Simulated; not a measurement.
# The interstitial Li_i (void) in Si3N4 (P6_3/m) at charge +1

Wanted: the geometry of Li_i (void) at charge +1 in Si3N4 (P6_3/m), and the states that it brings. We take a cell of 126 host atoms with 1 Li put in.

Main program and level: unnamed code; plane-wave PAW DFT, PBEsol; relaxation and single points of a defect supercell at fixed charge in a uniform background.

## 1. Starting point

The cell holds 127 atoms: 54 Si, 72 N and 1 Li. Its edges and angles: a = 13.206 Å, b = 13.206 Å, c = 8.731 Å, α = 90.0°, β = 90.0°, γ = 120.0°. It derives from Si3N4 (space group P6_3/m). Nearest the centre at fractional (0.000, 1.000, 0.667): Li127 at 0.00 Å, N121 at 2.52 Å, N117 at 2.52 Å, N112 at 2.52 Å, N76 at 2.52 Å, N69 at 2.52 Å, N84 at 2.52 Å, Si102 at 2.79 Å. The cell carries charge +1.

Known beforehand: the electronic dielectric constant, (4.29, 4.29, 4.37), and the static one, (8.29, 8.29, 8.25), from a response run on this crystal (DFPT, PBEsol) at that run's own cell.

The cell's shortest repeat is 8.7 Å.

## 2. Relaxing the atoms, PBEsol

Each atom starts 0.05 Å or so off its site in a random direction: a symmetric start keeps its symmetry, and would miss off-centre moves and Jahn–Teller distortions. Forces are taken at one point at (¼, ¼, ¼). The cell holds 1 electron fewer than the neutral one, with a uniform background that keeps it neutral on the whole.

qp1.relax/input.yaml reads:

```yaml
crystal:
  lattice:
    - [11.43668588, 6.60297367, 0.0]
    - [-11.43668588, 6.60297367, 0.0]
    - [0.0, 0.0, 2.91025578]
  atoms:
    - { symbol: Si, position: [0.01950046, 0.80655545, 0.75] }
    - { symbol: Si, position: [0.3528338, 0.47322211, 0.75] }
    - { symbol: Si, position: [0.68616713, 0.13988878, 0.75] }
    - { symbol: Si, position: [0.21294502, 0.01950046, 0.25] }
    - { symbol: Si, position: [0.54627835, 0.68616713, 0.25] }
    - { symbol: Si, position: [0.87961168, 0.3528338, 0.25] }
    - { symbol: Si, position: [0.13988878, 0.45372165, 0.25] }
    - { symbol: Si, position: [0.47322211, 0.12038832, 0.25] }
    - { symbol: Si, position: [0.80655545, 0.78705498, 0.25] }
    - { symbol: Si, position: [0.19344455, 0.21294502, 0.75] }
    - { symbol: Si, position: [0.52677789, 0.87961168, 0.75] }
    - { symbol: Si, position: [0.86011122, 0.54627835, 0.75] }
    - { symbol: Si, position: [0.12038832, 0.6471662, 0.75] }
    - { symbol: Si, position: [0.45372165, 0.31383287, 0.75] }
    - { symbol: Si, position: [0.78705498, 0.98049954, 0.75] }
    - { symbol: Si, position: [0.31383287, 0.86011122, 0.25] }
    - { symbol: Si, position: [0.6471662, 0.52677789, 0.25] }
    - { symbol: Si, position: [0.98049954, 0.19344455, 0.25] }
    - { symbol: "N", position: [0.0, 0.66666667, 0.75] }
    - { symbol: "N", position: [0.33333333, 0.33333333, 0.75] }
    - { symbol: "N", position: [0.66666667, 0.0, 0.75] }
    - { symbol: "N", position: [0.0, 0.33333333, 0.25] }
    - { symbol: "N", position: [0.33333333, 0.0, 0.25] }
    - { symbol: "N", position: [0.66666667, 0.66666667, 0.25] }
    - { symbol: "N", position: [0.21345843, 0.45653274, 0.75] }
    - { symbol: "N", position: [0.54679176, 0.12319941, 0.75] }
    - { symbol: "N", position: [0.8801251, 0.78986608, 0.75] }
    - { symbol: "N", position: [0.09025902, 0.8801251, 0.25] }
    - { symbol: "N", position: [0.42359235, 0.54679176, 0.25] }
    - { symbol: "N", position: [0.75692569, 0.21345843, 0.25] }
    - { symbol: "N", position: [0.12319941, 0.57640765, 0.25] }
    - { symbol: "N", position: [0.45653274, 0.24307431, 0.25] }
    - { symbol: "N", position: [0.78986608, 0.90974098, 0.25] }
    - { symbol: "N", position: [0.21013392, 0.09025902, 0.75] }
    - { symbol: "N", position: [0.54346726, 0.75692569, 0.75] }
    - { symbol: "N", position: [0.87680059, 0.42359235, 0.75] }
    - { symbol: "N", position: [0.1198749, 0.21013392, 0.25] }
    - { symbol: "N", position: [0.45320824, 0.87680059, 0.25] }
    - { symbol: "N", position: [0.78654157, 0.54346726, 0.25] }
    - { symbol: "N", position: [0.24307431, 0.78654157, 0.75] }
    - { symbol: "N", position: [0.57640765, 0.45320824, 0.75] }
    - { symbol: "N", position: [0.90974098, 0.1198749, 0.75] }
  supercell: [1, 1, 3]
  defects: [{ interstitial: { symbol: Li, position: [0.0, 1.0, 0.666667] } }]
total_charge: 1
basis:
  ecutwfc: 420
  xc_grid: 2
hamiltonian:
  xc: pbesol
  pseudopotentials: { kind: paw, paw: { folder: soft_1 }, xc_functional: pbe }
kpoints:
  mp_grid: { grid: [1, 1, 1], shift: [0.25, 0.25, 0.25] }
scf:
  occupations: { method: fixed }
  max_iter: 60
output:
  forces: true
  charged_corrections: { epsilon: [4.29, 4.29, 4.37], static_epsilon: [8.29, 8.29, 8.25] }
relax:
  f_tol: 0.02
  max_steps: 80
  random_displacement: { amplitude: 0.05, seed: 6572 }
checkpoint:
  write: "../qp1.relax.run"
  compress: false
  write_wavefunctions: true
  write_every: 100000
```

Command:

```sh
$ dft run input.yaml --threads 4 --pin off --max-ram 15073MiB --backend cpu --events-out ev --progress --plain --runs-dir out
```

Numbers of over 12 decimals in the logs are rounded to 6 here.

Log:

```text
[... repeated set-up lines and file paths are left out, and long positions are rounded to six places ...]
Engine: dft, aarch64-unknown-linux-gnu
Pseudopotentials: kind: paw
Pseudopotential: Si, paw, valence charge 4, recommended cutoff 420 eV (normal), soft_1/Si.paw
Pseudopotential: N, paw, valence charge 5, recommended cutoff 420 eV (normal), soft_1/N.paw
Pseudopotential: Li, paw, valence charge 3, recommended cutoff 420 eV (normal), soft_1/Li.paw
Functional definition: PBEsol
  exchange = pbesol_x
  correlation = pbesol_c
Crystal: 127 atoms, lattice volume = 1318.628 Å³
Basis set: ecut = 420 eV, 25805 PW (Γ), exchange–correlation on 180×180×120 points (8 copies of the dense FFT grid, shifted against one another)
Bands: 416, of which v1, the nominal top of the filled ones, is band 289 counted from 1 (288 counted from 0)
Symmetry: 1 space group operations
k-points: 1
Non-local potential: Si, projectors of the file, l = 0: 2, l = 1: 2, l = 2: 1
Non-local potential: N, projectors of the file, l = 0: 2, l = 1: 2, l = 2: 1
Non-local potential: Li, projectors of the file, l = 0: 3, l = 1: 2, l = 2: 1
PAW form: soft (Blöchl's): semilocal exchange-correlation on the pseudo side does not see the compensation charge
PAW frozen core: Si, regenerated for the run's functional, and the local potential with it (the file was generated under x = pbe(κ = 0.804, μ = 0.219515), c = pbe(β = 0.066725))
PAW frozen core: N, regenerated for the run's functional, and the local potential with it (the file was generated under x = pbe(κ = 0.804, μ = 0.219515), c = pbe(β = 0.066725))
PAW one-centre angular grid: Si, 110 points (default); XC on 64 Gauss nodes
PAW one-centre angular grid: N, 110 points (default); XC on 64 Gauss nodes
PAW one-centre angular grid: Li, 110 points (default); XC on 64 Gauss nodes
Initial density: superposition of atomic densities (chi_scale 0.1, normalization cell, long waves kept (reshape's long-wave potential 0.19 eV rms))
Initial wavefunctions: pseudopotential atomic-orbital guess
Functional: x = pbesol(κ = 0.804, μ = 0.123457), c = pbesol(β = 0.046)
SCF iter   1: F=—  HF=-61271.135348 eV  |F-HF|=—  |Δ(HF+E_count)|=         —  Δρ=1.49e-1  dr2=3.09e2  ethr=3.10e-3  ⟨swp⟩=7.0  Hψ=1647  notcnv=0  defer=123
preconditioner: auto → Resta (q_TF=auto, 2.378 Å⁻¹)  ε∞=3.6  [insulator: Δε(μ)=5.995 eV  Ē_g=15.359 eV  n_scr=282 (ndim 8)  ℏωp=24.5 eV  f_vac=0.007  ε∞_Penn≈3.6]
SCF iter   2: F=—  HF=-61177.024897 eV  |F-HF|=—  |Δ(HF+E_count)|=    9.41e1  Δρ=4.86e-2  dr2=1.80e1  ethr=3.10e-3  ⟨swp⟩=4.0  Hψ=946  notcnv=0  defer=121
SCF iter   3: F=—  HF=-61173.633547 eV  |F-HF|=—  |Δ(HF+E_count)|=    3.39e0  Δρ=2.38e-2  dr2=4.15e0  ethr=3.10e-3  ⟨swp⟩=2.0  Hψ=430  notcnv=0  defer=121
SCF iter   4: F=—  HF=-61173.015899 eV  |F-HF|=—  |Δ(HF+E_count)|=   6.18e-1  Δρ=2.50e-3  dr2=9.01e-2  ethr=7.18e-4  ⟨swp⟩=4.0  Hψ=586  notcnv=0  defer=125
SCF iter   5: F=—  HF=-61173.040826 eV  |F-HF|=—  |Δ(HF+E_count)|=   2.49e-2  Δρ=1.47e-3  dr2=3.06e-2  ethr=1.56e-5  ⟨swp⟩=3.0  Hψ=587  notcnv=0  defer=125
SCF iter   6: F=—  HF=-61173.046142 eV  |F-HF|=—  |Δ(HF+E_count)|=   5.32e-3  Δρ=3.26e-4  dr2=1.93e-3  ethr=5.30e-6  ⟨swp⟩=3.0  Hψ=543  notcnv=0  defer=125
SCF iter   7: F=—  HF=-61173.047584 eV  |F-HF|=—  |Δ(HF+E_count)|=   1.44e-3  Δρ=1.19e-4  dr2=2.70e-4  ethr=3.35e-7  ⟨swp⟩=2.0  Hψ=638  notcnv=0  defer=125
SCF iter   8: F=—  HF=-61173.047949 eV  |F-HF|=—  |Δ(HF+E_count)|=   3.65e-4  Δρ=8.92e-5  dr2=1.06e-4  ethr=4.68e-8  ⟨swp⟩=2.0  Hψ=583  notcnv=0  defer=125
SCF iter   9: F=-61173.047963 eV  HF=-61173.047959 eV  |F-HF|=3.21e-6  |Δ(HF+E_count)|=   1.04e-5  Δρ=1.64e-5  dr2=3.96e-6  ethr=1.73e-9  ⟨swp⟩=3.0  Hψ=1558  notcnv=0
SCF 1 converged in 9 iterations: F = -61173.047963 eV  dr2 = 3.96e-6
  greatest PAW one-centre occupation: 0.999 electrons in one spin orbital (limit 2), on the Li atom at site 126 (counted from 0), in its partial waves of l = 0
relax step   1: F+E_penalty+E_count = -61173.04796269 eV  Δ(F+E_penalty+E_count) = +0.000e0 eV  max|allowed force component| = 3.191e0 eV/Å  Δτ_max = 0.0000 Å  (9 SCF iters, dr2 threshold 1.00e-5 eV, accepted)
[... the SCF cycles and remarks between the steps are left out from here to the last step ...]
relax step   2: F+E_penalty+E_count = -61176.32098037 eV  Δ(F+E_penalty+E_count) = -3.273e0 eV  max|allowed force component| = 1.873e0 eV/Å  Δτ_max = 0.0536 Å  (6 SCF iters, dr2 threshold 1.00e-4 eV, accepted)
relax step   3: F+E_penalty+E_count = -61177.91555931 eV  Δ(F+E_penalty+E_count) = -1.595e0 eV  max|allowed force component| = 2.038e-1 eV/Å  Δτ_max = 0.0754 Å  (5 SCF iters, dr2 threshold 1.00e-4 eV, accepted)
relax step   4: F+E_penalty+E_count = -61177.92912149 eV  Δ(F+E_penalty+E_count) = -1.356e-2 eV  max|allowed force component| = 1.021e-1 eV/Å  Δτ_max = 0.0476 Å  (5 SCF iters, dr2 threshold 2.59e-6 eV, accepted)
relax step   5: F+E_penalty+E_count = -61177.93745449 eV  Δ(F+E_penalty+E_count) = -8.333e-3 eV  max|allowed force component| = 1.495e-2 eV/Å  Δτ_max = 0.0399 Å  (6 SCF iters, dr2 threshold 6.52e-7 eV, accepted)
iter 1 solved again at ethr=6.58e-11 eV; its pass at ethr=3.10e-3 eV (dr2=3.80e-7 eV) is discarded
SCF iter   1: F=—  HF=-61177.937800 eV  |F-HF|=—  |Δ(HF+E_count)|=         —  Δρ=5.41e-6  dr2=3.81e-7  ethr=6.58e-11  ⟨swp⟩=1.0  Hψ=928  notcnv=0  defer=123
SCF iter   2: F=—  HF=-61177.937455 eV  |F-HF|=—  |Δ(HF+E_count)|=   3.45e-4  Δρ=2.04e-6  dr2=7.35e-8  ethr=1.73e-11  ⟨swp⟩=3.0  Hψ=1503  notcnv=0
SCF iter   3: F=-61177.937455 eV  HF=-61177.937455 eV  |F-HF|=1.36e-8  |Δ(HF+E_count)|=   2.25e-8  Δρ=1.15e-6  dr2=2.67e-8  ethr=1.27e-11  ⟨swp⟩=2.0  Hψ=1002  notcnv=0
SCF 6 converged in 3 iterations: F = -61177.937455 eV  dr2 = 2.67e-8
relax step   6: F+E_penalty+E_count = -61177.93745464 eV  Δ(F+E_penalty+E_count) = -1.512e-7 eV  max|allowed force component| = 1.500e-2 eV/Å  Δτ_max = 0.0000 Å  (3 SCF iters, accepted)
NSCF: frozen V_eff on 1 k-points
the band table was solved once a step of the walk had ended and its energy, with any forces and stress, was formed, with the checks that follow a solve (2248 applications of the Hamiltonian). They found nothing against the state; [...]
SCF converged after 3 iterations
Free energy (F): -61177.937455 eV
Harris-Foulkes:  -61177.937455 eV  (|F-HF|=1.36e-8)
Internal energy: -61177.937455 eV  (E = F + TS)
E sigma→0 (E₀):  -61177.937455 eV
Fermi energy:    7.956928 eV
--- Per-component energies (eV) ---
  E_band       = 444.733479
  E_kinetic    = 11954.137219
  E_local      = -18099.404285  (includes V_loc(G=0)·N_el)
  E_nonlocal   = 3648.657737
  E_hartree    = 6343.904900
  E_xc         = -7375.018965
  E_vxc        = -8133.197011  (∫ρ·V_xc dr)
  E_paw        = -35816.496132  (= ΣΔE_a)
  E_vpaw       = -1613.333249  (= ΣTr[D̂ρ^β])
  E_aug_tail   = 0.064708  (compensation charges beyond the density's cutoff)
  E_ewald      = -21837.510031
  E_core_change = 3.727392  (= ΣΔE_core)
  E_smearing   = -0.000000  (= −TS)
  E_closure    = -0.000000  (closes the sum)
  E_deformation_potential = 16.402144  (in the stress; not in F)
  Σ components = -61177.937455   (vs F -61177.937455, Δ=0.00e0)
--- Forces (eV/Å), atoms counted from 1 ---
  atom   1  Si     0.00319999     0.00280243     0.00732779
  atom   2  Si     0.00241763    -0.00647037    -0.00615440
  [... 66 atoms left out ...]
  atom  69  N     -0.00354991    -0.00019493     0.00123989
  [... 6 atoms left out ...]
  atom  76  N     -0.00345789     0.00556593    -0.00934129
  [... 7 atoms left out ...]
  atom  84  N     -0.00019216    -0.00067953    -0.00020227
  [... 3 atoms left out ...]
  atom  88  Si     0.00692977    -0.01074559     0.00495244
  [... 4 atoms left out ...]
  atom  93  Si     0.00259698     0.00209110    -0.00409456
  [... 8 atoms left out ...]
  atom 102  Si     0.00621539     0.00368856     0.00078969
  [... 9 atoms left out ...]
  atom 112  N     -0.00507228    -0.00209610    -0.00063505
  [... 4 atoms left out ...]
  atom 117  N     -0.00565262     0.00446273     0.00025906
  [... 3 atoms left out ...]
  atom 121  N     -0.00520304    -0.00522872     0.00628595
  [... 5 atoms left out ...]
  atom 127  Li     0.00510251     0.00088467    -0.00030054
  max |Σ_I F_I| component: 9.80e-5 eV/Å
--- Charged-cell corrections in eV (Makov–Payne, q = +1.000 e, ε = [8.290, 8.290, 8.250]) ---
  F (periodic)     = -61177.937455  (uncorrected; the corrections below are reported, never added to it)
  E_corr1          = +0.218289  (monopole, q²α_M/2ε̄L, of the cell on which ε is isotropic)
  F Makov-Payne    = -61177.719165  (F + E_corr1; no measured alignment; for a localised charge, not one spread in a band: unchecked)
  no potential alignment in this run, which stands beside a crystal: run the host's input off dft write-host-input, and read the two finished runs by dft place-levels (neither reads a slab, a wire or a sheet, whose cell leaves a vacuum)
--- Band table (eV) ---
  k-point 0: bands = ["-36.9223", "-9.7712", "-9.6075", "-9.5730", [... 408 left out ...] "17.1911", "17.2286", "17.2394", "17.2545"]
--- Relaxed structure (6 steps of the walk, 6 accepted, 0 SCFs on fresh bases) ---
  F+E_penalty+E_count = -61177.93745464 eV   max|allowed force component| = 1.500e-2 eV/Å
  atoms:
    - { symbol: Si, position: [0.019634, 0.806471, 0.249165] }
    - { symbol: Si, position: [0.352969, 0.473808, 0.249703] }
    [... 66 atoms left out ...]
    - { symbol: N, position: [0.883919, 0.796570, 0.583949] }
    [... 6 atoms left out ...]
    - { symbol: N, position: [0.203789, 0.087698, 0.583977] }
    [... 7 atoms left out ...]
    - { symbol: N, position: [0.912760, 0.116506, 0.583903] }
    [... 3 atoms left out ...]
    - { symbol: Si, position: [0.216185, 0.020857, 0.750918] }
    [... 4 atoms left out ...]
    - { symbol: Si, position: [0.804720, 0.784324, 0.750921] }
    [... 8 atoms left out ...]
    - { symbol: Si, position: [0.979623, 0.195685, 0.750923] }
    [... 9 atoms left out ...]
    - { symbol: N, position: [0.087694, 0.884079, 0.748987] }
    [... 4 atoms left out ...]
    - { symbol: N, position: [0.796476, 0.912805, 0.748940] }
    [... 3 atoms left out ...]
    - { symbol: N, position: [0.116366, 0.203900, 0.749017] }
    [... 5 atoms left out ...]
    - { symbol: Li, position: [7.053068099941641e-5, 0.000430, 0.666722] }
```

Run time: 3 min. Hardware: 4 threads of Arm Neoverse V1, shared host; peak memory 3.1 GiB.

Step by step:

```
step  energy less that of the first step (eV)  largest force component (eV/Å)
   1                                   0.0000                          3.1912
   2                                  -3.2730                          1.8730
   3                                  -4.8676                          0.2038
   4                                  -4.8812                          0.1021
   5                                  -4.8895                          0.0150
   6                                  -4.8895                          0.0150
```

The atoms that moved most (Å, from the sites as typed, ahead of the random displacement, the mean shift of all atoms taken out):

```
 atom      dx      dy      dz  length
  N76  -0.042  -0.062   0.007   0.075
 N121   0.032  -0.067  -0.007   0.075
  N84   0.074  -0.005   0.007   0.075
 N117   0.042   0.061  -0.008   0.074
  N69  -0.032   0.067   0.007   0.074
 N112  -0.073   0.006  -0.007   0.074
 Si88   0.023   0.028   0.010   0.037
Si102  -0.034   0.006   0.010   0.036
```

The largest force component ends at 0.0150 eV/Å, within the tolerance of 0.02 eV/Å. The energy fell by 4.89 eV, counted from the randomly displaced start.

Neighbours of Li127 at the end:

```
 atom  distance (Å)
 N121         2.443
  N84         2.443
 N117         2.444
  N76         2.447
  N69         2.448
 N112         2.448
Si102         2.821
 Si57         2.823
 Si52         2.824
 Si93         2.825
 Si88         2.826
 Si43         2.827
```

(Part 1 of 2 ends here.)

[Logs are printed without paths, hosts, clocks, repeated set-up lines and the standing remarks that a program may print on its own settings, such as how far it seeks lower states.]

[Hosts, paths, dates, database ids (printed as entryN), source tags and the programs' standing remarks are cut or masked in the printed files.]

[A defect's name tells the site on which it was built; relaxed atoms can leave that site.]

[For some hosts the program warned that the k-mesh of the response run may be too coarse for force constants and the static dielectric constant; such warnings are not shown here.]
